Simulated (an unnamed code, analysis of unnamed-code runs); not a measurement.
# monolayer YCl3 with V_Y-V_Cl

We look for the structure, spin, formation energy and gap states of neutral V_Y-V_Cl in monolayer YCl3. Model: a cell of 32 host atoms with 1 Y and 1 Cl taken out.

Method: plane-wave PAW DFT, PBE; supercells relaxed in a periodic cell with vacuum, the primitive cell and the final single points with the Coulomb interaction cut along the normal, in the unnamed code.

## (1) The starting structure

The cell holds 30 atoms: 7 Y and 23 Cl. Cell: a = 13.959 Å, b = 13.959 Å, c = 33.000 Å, α = 90.0°, β = 90.0°, γ = 119.9°. It derives from YCl3 (YCl3 monolayer (from C2/m)), repeated 2×2×1. Vacuum lies along c. Nearest the centre at fractional (0.445, 0.272, 0.522): Cl21 at 2.80 Å, Cl25 at 2.96 Å, Cl18 at 3.03 Å, Cl5 at 3.05 Å, Y1 at 3.18 Å, Cl30 at 3.95 Å, Y8 at 4.30 Å, Cl17 at 4.32 Å.

Structure file:

```xyz
30
Lattice="13.9585 -0.0168 0.0000 -6.9537 12.1032 0.0000 0.0000 0.0000 33.0000" Properties=species:S:1:pos:R:3
Y     4.7853    0.2248   16.5000
Y    -2.1838    4.2638   16.5000
Cl   -0.0142   -0.0245   17.9989
Cl   -0.0028    4.5150   17.9981
Cl    2.6156    4.5131   15.0011
Cl   -1.3175    2.2465   15.0019
Cl    2.6042   -0.0264   15.0019
Y     1.3084    6.2764   16.5000
Y    -5.6607   10.3154   16.5000
Cl   -3.4910    6.0271   17.9989
Cl   -3.4796   10.5666   17.9981
Cl    0.4421    8.2937   17.9981
Cl   -0.8612   10.5647   15.0011
Cl   -4.7943    8.2981   15.0019
Cl   -0.8726    6.0252   15.0019
Y    11.7645    0.2164   16.5000
Cl    6.9650   -0.0329   17.9989
Cl    6.9765    4.5066   17.9981
Cl   10.8982    2.2337   17.9981
Cl    9.5949    4.5047   15.0011
Cl    5.6618    2.2381   15.0019
Cl    9.5835   -0.0348   15.0019
Y     8.2877    6.2680   16.5000
Y     1.3186   10.3070   16.5000
Cl    3.4882    6.0187   17.9989
Cl    3.4997   10.5582   17.9981
Cl    7.4213    8.2853   17.9981
Cl    6.1181   10.5563   15.0011
Cl    2.1849    8.2897   15.0019
Cl    6.1066    6.0168   15.0019
```

The cell's shortest repeat is 14.0 Å.

## (2) The perfect sheet

One layer is cut from the bulk crystal and relaxed, atoms and in-plane cell, with the Coulomb interaction cut along the normal so that the layer doesn't feel its images.

Input file cell/input.yaml:

```yaml
crystal:
  lattice:
    - [6.900181, 0.0, 0.0]
    - [-3.430243, 5.987147, 0.0]
    - [0.0, 0.0, 26.970055]
  atoms:
    - { symbol: "Y", position: [0.705377, 0.037377, 0.5] }
    - { symbol: "Y", position: [0.037377, 0.705377, 0.5] }
    - { symbol: Cl, position: [0.0, 0.0, 0.5550621] }
    - { symbol: Cl, position: [0.3833346, 0.7413346, 0.5535016] }
    - { symbol: Cl, position: [0.7413346, 0.3833346, 0.5535016] }
    - { symbol: Cl, position: [0.742754, 0.742754, 0.4449379] }
    - { symbol: Cl, position: [0.0014194, 0.3594194, 0.4464984] }
    - { symbol: Cl, position: [0.3594194, 0.0014194, 0.4464984] }
  periodic: [true, true, false]
basis:
  ecutwfc: 420
  xc_grid: 2
hamiltonian:
  xc: pbe
kpoints:
  mp_grid: { grid: [6, 6, 1] }
scf:
  occupations: { method: fermi_dirac, width: 0.02 }
  max_iter: 60
relax:
  f_tol: 0.005
  max_steps: 60
  cell: {}
output:
  forces: true
checkpoint:
  write: "../cell.run"
  compress: false
  write_wavefunctions: false
  write_every: 100000
```

Launch:

```bash
$ dft run input.yaml --threads 4 --pin off --max-ram 9420MiB --backend cpu --events-out ev --progress --plain --runs-dir out
```

Numbers of over 12 decimals in the logs are rounded to 6 here.

The program printed:

```text
[... repeated set-up lines and file paths are left out, and long positions are rounded to six places ...]
Warning: crystal.periodic: the lattice vector that does not repeat stood 0.000° off the slab's normal, 26.970 Å along it as the deck builds it. [...]
crystal.periodic: the lattice vector that does not repeat stood 0.000° off the slab's normal, 26.970 Å along it as the deck builds it. [...]
Engine: dft, aarch64-unknown-linux-gnu
Pseudopotentials: kind: paw
Pseudopotential: Y, paw, valence charge 11, recommended cutoff 420 eV (normal), Y.paw
Pseudopotential: Cl, paw, valence charge 7, recommended cutoff 420 eV (normal), Cl.paw
Functional definition: PBE
  parameter kappa = 0.804
  parameter beta = 0.066725
  exchange = pbe_x(kappa = kappa, mu = beta*pi^2/3)
  correlation = pbe_c(beta = beta)
Crystal: 8 atoms, lattice volume = 1228.635 Å³
Basis set: ecut = 420 eV, 24027 PW (Γ), exchange–correlation on 96×96×400 points (8 copies of the dense FFT grid, shifted against one another)
Bands: 40, of which v1, the nominal top of the filled ones, is band 32 counted from 1 (31 counted from 0)
Symmetry: 4 space group operations
Space group: C2/m (ITA 12), of the structure as read, at distance tolerance 1.1e-4 Å
k-points: 13 of 36
Non-local potential: Y, projectors of the file, l = 0: 3, l = 1: 2, l = 2: 2, l = 3: 1
Non-local potential: Cl, projectors of the file, l = 0: 2, l = 1: 2, l = 2: 2
PAW form: soft (Blöchl's): semilocal exchange-correlation on the pseudo side does not see the compensation charge
PAW one-centre angular grid: Y, 590 points (default); XC on 64 Gauss nodes
PAW one-centre angular grid: Cl, 110 points (default); XC on 64 Gauss nodes
Initial density: superposition of atomic densities (neutral atoms: chi_scale 0, normalization atom), corrected by the library's trained network
Initial wavefunctions: pseudopotential atomic-orbital guess
Functional: x = pbe(κ = 0.804, μ = 0.219515), c = pbe(β = 0.066725)
SCF iter   1: F=—  HF=-14192.756429 eV  |F-HF|=—  |Δ(HF+E_count)|=         —  Δρ=3.59e-4  dr2=1.63e-3  ethr=1.77e-3  ⟨swp⟩=11.2  Hψ=3162  notcnv=0
preconditioner: auto → Resta (q_TF=auto, 1.667 Å⁻¹)  ε∞=1.6  [insulator: Δε(μ)=4.999 eV  Ē_g=9.860 eV  σ=0.020 eV  W_gap=1.00  n_scr=92 (ndim 8)  ℏωp=7.3 eV  f_vac=0.781  D(μ)=0.00/eV (n_scr^D=0)  ε∞_Penn≈1.6  vacuum switching on, ρ_ref=7.1e-3 e/Å³]
SCF iter   2: F=—  HF=-14192.756022 eV  |F-HF|=—  |Δ(HF+E_count)|=   4.07e-4  Δρ=1.75e-4  dr2=3.21e-4  ethr=2.55e-6  ⟨swp⟩=3.5  Hψ=1402  notcnv=0  defer=26
SCF iter   3: F=—  HF=-14192.756256 eV  |F-HF|=—  |Δ(HF+E_count)|=   2.34e-4  Δρ=8.60e-5  dr2=6.63e-5  ethr=5.02e-7  ⟨swp⟩=2.6  Hψ=951  notcnv=0  defer=26
[...]
relax step   5: F+E_penalty+E_count = -14192.84149476 eV  Δ(F+E_penalty+E_count) = -7.872e-5 eV  max|allowed force component| = 3.168e-3 eV/Å  Δτ_max = 0.0000 Å  P = -0.004 N/m  Ω = 1255.223 Å³  fix = [c, alpha, beta]  reactions: c -0.000 N/m; alpha -0.000, beta -0.000 N/m/rad  stress off target by 6.73e-3 N/m on what of the cell is left free  SCF on the basis re-selected at this cell (its energy is not comparable with the rows above)  (5 SCF iters)
basis re-selected at this cell: Δ(F+E_penalty+E_count) = -7.872e-5 eV, ΔP = +0.000 N/m vs the last step (what re-selecting the basis moved, of the pressure what is left beyond the Pulay correction that the steps carried, after the strain that the cell walked [...]
SCF converged after 5 iterations
Free energy (F): -14192.841495 eV
Harris-Foulkes:  -14192.841495 eV  (|F-HF|=5.08e-9)
Internal energy: -14192.841495 eV  (E = F + TS)
E sigma→0 (E₀):  -14192.841495 eV
Fermi energy:    -5.825689 eV
--- Per-component energies (eV) ---
  E_band       = -1123.382633
  E_kinetic    = 1573.534301
  E_local      = -55422.503408  (includes V_loc(G=0)·N_el)
  E_nonlocal   = 269.291399
  E_hartree    = 26837.191740
  E_xc         = -990.342135
  E_vxc        = -1131.121625  (∫ρ·V_xc dr)
  E_paw        = -9605.983204  (= ΣΔE_a)
  E_vpaw       = -86.967737  (= ΣTr[D̂ρ^β])
  E_aug_tail   = 0.000545  (compensation charges beyond the density's cutoff)
  E_ewald      = 23145.969268
  E_smearing   = -0.000000  (= −TS)
  E_closure    = -0.000000  (closes the sum)
  Σ components = -14192.841495   (vs F -14192.841495, Δ=0.00e0)
--- Forces (eV/Å), atoms counted from 1 ---
  atom   1  Y      0.00024002    -0.00013911     0.00000000
  atom   2  Y     -0.00024002     0.00013911     0.00000000
  atom   3  Cl    -0.00057648    -0.00099467    -0.00241861
  atom   4  Cl    -0.00123493     0.00155697    -0.00316807
  atom   5  Cl     0.00196487    -0.00029751    -0.00316807
  atom   6  Cl     0.00057648     0.00099467     0.00241861
  atom   7  Cl    -0.00196487     0.00029751     0.00316807
  atom   8  Cl     0.00123493    -0.00155697     0.00316807
  max |Σ_I F_I| component: 8.67e-19 eV/Å
--- 2D stress c σ (N/m, compression-positive) ---
       -0.002342      -0.002542       0.000000
       -0.002542      -0.005255       0.000000
        0.000000       0.000000      -0.000000
  P = ½ c Tr σ = -0.0038 N/m
--- Relaxed structure (4 steps of the walk, 4 accepted, 1 SCFs on fresh bases) ---
  F+E_penalty+E_count = -14192.84149476 eV   max|allowed force component| = 3.168e-3 eV/Å   (the final SCF, on the basis selected at the relaxed cell)
  cell:  # Å, volume = 1255.2231 Å³
    - [6.979256, -0.00839208, 0]
    - [-3.476835, 6.051587, 0]
    - [0, 0, 29.740111461662]
  atoms:
    - { symbol: Y, position: [0.704632, 0.038122, 0.453429] }
    - { symbol: Y, position: [0.038122, 0.704632, 0.453429] }
    - { symbol: Cl, position: [-0.004057, -0.004057, 0.503829] }
    - { symbol: Cl, position: [0.371534, 0.746597, 0.503804] }
    - { symbol: Cl, position: [0.746597, 0.371534, 0.503804] }
    - { symbol: Cl, position: [0.746811, 0.746811, 0.403029] }
    - { symbol: Cl, position: [-0.003843, 0.371220, 0.403054] }
    - { symbol: Cl, position: [0.371220, -0.003843, 0.403054] }
```

Run time: 55 s. Hardware: 4 threads of Arm Neoverse V2, shared host; peak memory 1.9 GiB; 3.5 min of CPU time.

The in-plane vectors went from 6.900 and 6.900 Å, as in the bulk, to 6.979 and 6.979 Å; the layer is 3.00 Å thick between its outer atoms.

## (3) Does the sheet stay flat and symmetric?

The defect-free supercell is relaxed from atoms displaced by 0.08 Å at random. A buckling or a charge-density wave of the sheet itself would otherwise be counted to the defect.

Input file pristine.relax/input.yaml:

```yaml
crystal:
  lattice:
    - [13.9585129994, -0.0167841524, 0.0]
    - [-6.953669867, 12.1031748827, 0.0]
    - [0.0, 0.0, 15.0]
  atoms:
    - { symbol: "Y", position: [0.3523161198, 0.0190608802, 0.5] }
    - { symbol: "Y", position: [0.0190608802, 0.3523161198, 0.5] }
    - { symbol: Cl, position: [-0.0020283188, -0.0020283188, 0.5999265774] }
    - { symbol: Cl, position: [0.1857672246, 0.3732984389, 0.5998763708] }
    - { symbol: Cl, position: [0.3732984389, 0.1857672246, 0.5998763708] }
    - { symbol: Cl, position: [0.3734053188, 0.3734053188, 0.4000734226] }
    - { symbol: Cl, position: [-0.0019214389, 0.1856097754, 0.4001236292] }
    - { symbol: Cl, position: [0.1856097754, -0.0019214389, 0.4001236292] }
    - { symbol: "Y", position: [0.3523161198, 0.5190608802, 0.5] }
    - { symbol: "Y", position: [0.0190608802, 0.8523161198, 0.5] }
    - { symbol: Cl, position: [-0.0020283188, 0.4979716812, 0.5999265774] }
    - { symbol: Cl, position: [0.1857672246, 0.8732984389, 0.5998763708] }
    - { symbol: Cl, position: [0.3732984389, 0.6857672246, 0.5998763708] }
    - { symbol: Cl, position: [0.3734053188, 0.8734053188, 0.4000734226] }
    - { symbol: Cl, position: [-0.0019214389, 0.6856097754, 0.4001236292] }
    - { symbol: Cl, position: [0.1856097754, 0.4980785611, 0.4001236292] }
    - { symbol: "Y", position: [0.8523161198, 0.0190608802, 0.5] }
    - { symbol: "Y", position: [0.5190608802, 0.3523161198, 0.5] }
    - { symbol: Cl, position: [0.4979716812, -0.0020283188, 0.5999265774] }
    - { symbol: Cl, position: [0.6857672246, 0.3732984389, 0.5998763708] }
    - { symbol: Cl, position: [0.8732984389, 0.1857672246, 0.5998763708] }
    - { symbol: Cl, position: [0.8734053188, 0.3734053188, 0.4000734226] }
    - { symbol: Cl, position: [0.4980785611, 0.1856097754, 0.4001236292] }
    - { symbol: Cl, position: [0.6856097754, -0.0019214389, 0.4001236292] }
    - { symbol: "Y", position: [0.8523161198, 0.5190608802, 0.5] }
    - { symbol: "Y", position: [0.5190608802, 0.8523161198, 0.5] }
    - { symbol: Cl, position: [0.4979716812, 0.4979716812, 0.5999265774] }
    - { symbol: Cl, position: [0.6857672246, 0.8732984389, 0.5998763708] }
    - { symbol: Cl, position: [0.8732984389, 0.6857672246, 0.5998763708] }
    - { symbol: Cl, position: [0.8734053188, 0.8734053188, 0.4000734226] }
    - { symbol: Cl, position: [0.4980785611, 0.6856097754, 0.4001236292] }
    - { symbol: Cl, position: [0.6856097754, 0.4980785611, 0.4001236292] }
basis:
  ecutwfc: 420
  xc_grid: 2
hamiltonian:
  xc: pbe
kpoints:
  mp_grid: { grid: [1, 1, 1] }
scf:
  occupations: { method: fermi_dirac, width: 0.01 }
  max_iter: 60
output:
  forces: true
relax:
  f_tol: 0.015
  max_steps: 100
  random_displacement: { amplitude: 0.08, seed: 9233 }
```

The program printed:

```text
[...]
Crystal: 32 atoms, lattice volume = 2532.384 Å³
Basis set: ecut = 420 eV, 49549 PW (Γ), exchange–correlation on 192×192×216 points (8 copies of the dense FFT grid, shifted against one another)
Bands: 160, of which v1, the nominal top of the filled ones, is band 128 counted from 1 (127 counted from 0)
Symmetry: 1 space group operations
k-points: 1
[...]
SCF iter   1: F=—  HF=-56770.793608 eV  |F-HF|=—  |Δ(HF+E_count)|=         —  Δρ=5.52e-4  dr2=8.54e-3  ethr=1.77e-3  ⟨swp⟩=8.0  Hψ=691  notcnv=0  defer=7
[...]
SCF iter   6: F=-56770.795234 eV  HF=-56770.795234 eV  |F-HF|=1.55e-7  |Δ(HF+E_count)|=   5.69e-6  Δρ=1.82e-6  dr2=1.50e-7  ethr=3.14e-10  ⟨swp⟩=2.0  Hψ=426  notcnv=0
SCF 1 converged in 6 iterations: F = -56770.795234 eV  dr2 = 1.50e-7
[...]
- { symbol: Cl, position: [-0.001243, -0.001297, 0.599152] }
    - { symbol: Cl, position: [0.186186, 0.374726, 0.599573] }
    - { symbol: Cl, position: [0.372971, 0.185838, 0.598979] }
    - { symbol: Cl, position: [0.373310, 0.374277, 0.399615] }
    - { symbol: Cl, position: [-0.000918, 0.187094, 0.399596] }
    - { symbol: Cl, position: [0.185877, -0.001787, 0.399142] }
    - { symbol: Y, position: [0.353114, 0.520184, 0.499929] }
    - { symbol: Y, position: [0.019050, 0.852790, 0.498884] }
    - { symbol: Cl, position: [-0.001942, 0.499277, 0.598836] }
    - { symbol: Cl, position: [0.185502, 0.873163, 0.598797] }
[...]
- { symbol: Y, position: [0.853396, 0.020596, 0.499556] }
    - { symbol: Y, position: [0.518726, 0.352389, 0.499135] }
[...]
- { symbol: Y, position: [0.851992, 0.519496, 0.498723] }
    - { symbol: Y, position: [0.520163, 0.853461, 0.499973] }
[...]
- { symbol: Cl, position: [0.872782, 0.686210, 0.598490] }
    - { symbol: Cl, position: [0.873921, 0.874931, 0.399184] }
    - { symbol: Cl, position: [0.499418, 0.686712, 0.400332] }
    - { symbol: Cl, position: [0.685046, 0.498090, 0.399019] }
[key lines of the parts left out:]
SCF converged after 6 iterations
Free energy (F): -56771.338036 eV
Fermi energy:    -2.204026 eV
```

Run time: 29 s. Hardware: 4 threads; peak memory 1.8 GiB; 1.8 min of CPU time.

At the zone centre alone the symmetric supercell lies within 1 meV an atom of the primitive cell's dense mesh.

It returns to the energy of the symmetric cell, so the symmetric sheet is kept as the host.

## (4) Band edges against the vacuum level

With the interaction cut along the normal, the potential far from the sheet is the zero of energy, so band edges and defect states of different cells share one scale, as long as a cell has no dipole along the normal.

Input file host/input.yaml:

```yaml
crystal:
  lattice:
    - [6.9792564997, -0.0083920762, 0.0]
    - [-3.4768349335, 6.0515874414, 0.0]
    - [0.0, 0.0, 33.0]
  atoms:
    - { symbol: "Y", position: [0.7046322396, 0.0381217604, 0.5] }
    - { symbol: "Y", position: [0.0381217604, 0.7046322396, 0.5] }
    - { symbol: Cl, position: [-0.0040566376, -0.0040566376, 0.5454211716] }
    - { symbol: Cl, position: [0.3715344492, 0.7465968778, 0.5453983504] }
    - { symbol: Cl, position: [0.7465968778, 0.3715344492, 0.5453983504] }
    - { symbol: Cl, position: [0.7468106376, 0.7468106376, 0.4545788284] }
    - { symbol: Cl, position: [-0.0038428778, 0.3712195508, 0.4546016496] }
    - { symbol: Cl, position: [0.3712195508, -0.0038428778, 0.4546016496] }
  periodic: [true, true, false]
basis:
  ecutwfc: 420
  xc_grid: 2
hamiltonian:
  xc: pbe
kpoints:
  mp_grid: { grid: [2, 2, 1] }
  band_path: { path: [VBM, CBM], npoints: 1 }
scf:
  occupations: { method: fixed }
  max_iter: 60
output:
  forces: true
  eigenvalues: true
  write_potential: true
  volumetric_format: npy
```

The program printed:

```text
[...]
Crystal: 8 atoms, lattice volume = 1392.811 Å³
Basis set: ecut = 420 eV, 27281 PW (Γ), exchange–correlation on 96×96×450 points (8 copies of the dense FFT grid, shifted against one another)
Bands: 40, of which v1, the nominal top of the filled ones, is band 32 counted from 1 (31 counted from 0)
Symmetry: 4 space group operations
[...]
k-points: 3 of 4
[...]
SCF iter   1: F=—  HF=-14192.834264 eV  |F-HF|=—  |Δ(HF+E_count)|=         —  Δρ=3.47e-4  dr2=1.61e-3  ethr=1.77e-3  ⟨swp⟩=6.3  Hψ=583  notcnv=0  defer=16
[...]
SCF iter   6: F=-14192.834544 eV  HF=-14192.834544 eV  |F-HF|=4.28e-8  |Δ(HF+E_count)|=   1.43e-6  Δρ=8.22e-7  dr2=1.80e-8  ethr=1.56e-10  ⟨swp⟩=28.7  Hψ=1341  notcnv=0
SCF 1 converged in 6 iterations: F = -14192.834544 eV  dr2 = 1.80e-8
[...]
NSCF: frozen V_eff on 13 k-points
[...]
WARN: The output density's exchange-correlation potential varies sharply where the density is thin. Do not read a vacuum level from v_tot or v_xc, or from such a field of the output density. [...]
SCF converged after 6 iterations
Free energy (F): -14192.834544 eV
[...]
Internal energy: -14192.834544 eV  (E = F + TS)
E sigma→0 (E₀):  -14192.834544 eV
Fermi energy:    -8.386608 eV
[...]
--- Forces (eV/Å), atoms counted from 1 ---
  atom   1  Y      0.00023317    -0.00013514     0.00000000
  atom   2  Y     -0.00023317     0.00013514     0.00000000
  atom   3  Cl    -0.00035614    -0.00061449     0.00023300
  atom   4  Cl    -0.00101384     0.00117811    -0.00053743
  atom   5  Cl     0.00152622    -0.00029402    -0.00053743
  atom   6  Cl     0.00035614     0.00061449    -0.00023300
  atom   7  Cl    -0.00152622     0.00029402     0.00053743
  atom   8  Cl     0.00101384    -0.00117811     0.00053743
  max |Σ_I F_I| component: 0.00e0 eV/Å
--- Band table (eV) ---
[...]
[... further k-points left out ...]
```

The job ended after 32 s (4 threads; peak memory 1.6 GiB; 2.1 min of CPU time).

Reading the cycles: dr2 is the Hartree energy of the density residual (eV), the measure of convergence; HF is the Harris–Foulkes estimate of the energy, which meets the free energy F at convergence.

The band edges were searched for over the zone, on the density of this mesh. The valence top lies 8.39 eV and the conduction bottom 3.27 eV below the vacuum level: a gap of 5.12 eV.

(Continued in part 2 of 3.)

[Logs are printed without paths, hosts, clocks, repeated set-up lines and the standing remarks that a program may print on its own settings, such as how far it seeks lower states.]

[Hosts, paths, dates, database ids (printed as entryN), source tags and the programs' standing remarks are cut or masked in the printed files.]

[Maps of the electrostatic potential energy from the unnamed code leave out the sawtooth potential of an applied field or a dipole correction, so their vacuum need not be flat.]
